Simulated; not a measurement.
Consider GdRh2, space group Fd-3m.

```
Gd Rh
1.0
     0.00000    3.76567    3.76567
     3.76567    0.00000    3.76567
     3.76567    3.76567    0.00000
Gd Rh
2 4
Direct
  0.75000 0.75000 0.75000
  0.50000 0.50000 0.50000
  0.12500 0.12500 0.62500
  0.12500 0.62500 0.12500
  0.12500 0.12500 0.12500
  0.62500 0.12500 0.12500
```

Level of theory: PBEsol with U = 6 eV on Gd f; plane-wave spin-polarised DFT, collinear, default PAW files, self-consistent single point. Run with cutoff 420 eV, 8×8×8 k-mesh, Fermi-Dirac occupations, smearing width 0.15 eV, initial order antiferro +-, supercell matrix ([1, 0, 0], [0, 1, 0], [0, 0, 1]), start orbitals atoms, PAW set soft 2, starting moments 7 -7 0 0 0 0 μB. Functional: PBEsol with U = 6 eV on Gd f. The cell is a computed entry of a database, at its computed volume; whether it is the phase that this substance takes at low temperature was not checked, so the results belong to this structure alone. The 4f shell is half filled, so it carries no orbital moment to first order.

In doubt: warnings of the run leave room for a lower electronic state, so energies may not be the lowest and differences between runs may mislead.

Question: Predict the site moment.

By Hund's rule a half-filled 4f shell holds seven parallel spins, so Gd carries about 7 μB. Opposed moments of equal size cancel, so the cell has no net moment. Symmetry leaves 2 kinds of site among the 6 atoms, and equivalent atoms carry values of equal size. Of the site moment by atom, the largest in size is 7.08 μB, on Gd1.

Site moment by atom:

| atom | site moment (μB) |
| --- | --- |
| Gd1 | 7.08 |
| Gd2 | -7.08 |
| Rh3 | 0.00 |
| Rh4 | 0.00 |
| Rh5 | 0.00 |
| Rh6 | 0.00 |

Run time: 22 s on 4 threads of Arm Neoverse V1, shared host (SCF, PBEsol+U, spin-polarised, GdRh2, 6 atoms, k-mesh 8×8×8, cutoff 420 eV).

[Logs and program files are shortened in this print: banners, set-up blocks, solver, clock and traceback lines can be left out without a mark of their own.]

[Logs are printed without paths, hosts, clocks, repeated set-up lines and the standing remarks that a program may print on its own settings, such as how far it seeks lower states.]

[Hosts, paths, dates, database ids (printed as entryN), source tags and the programs' standing remarks are cut or masked in the printed files.]

[Where a cell is said to come from a database of computed structures, the database is the Materials Project.]
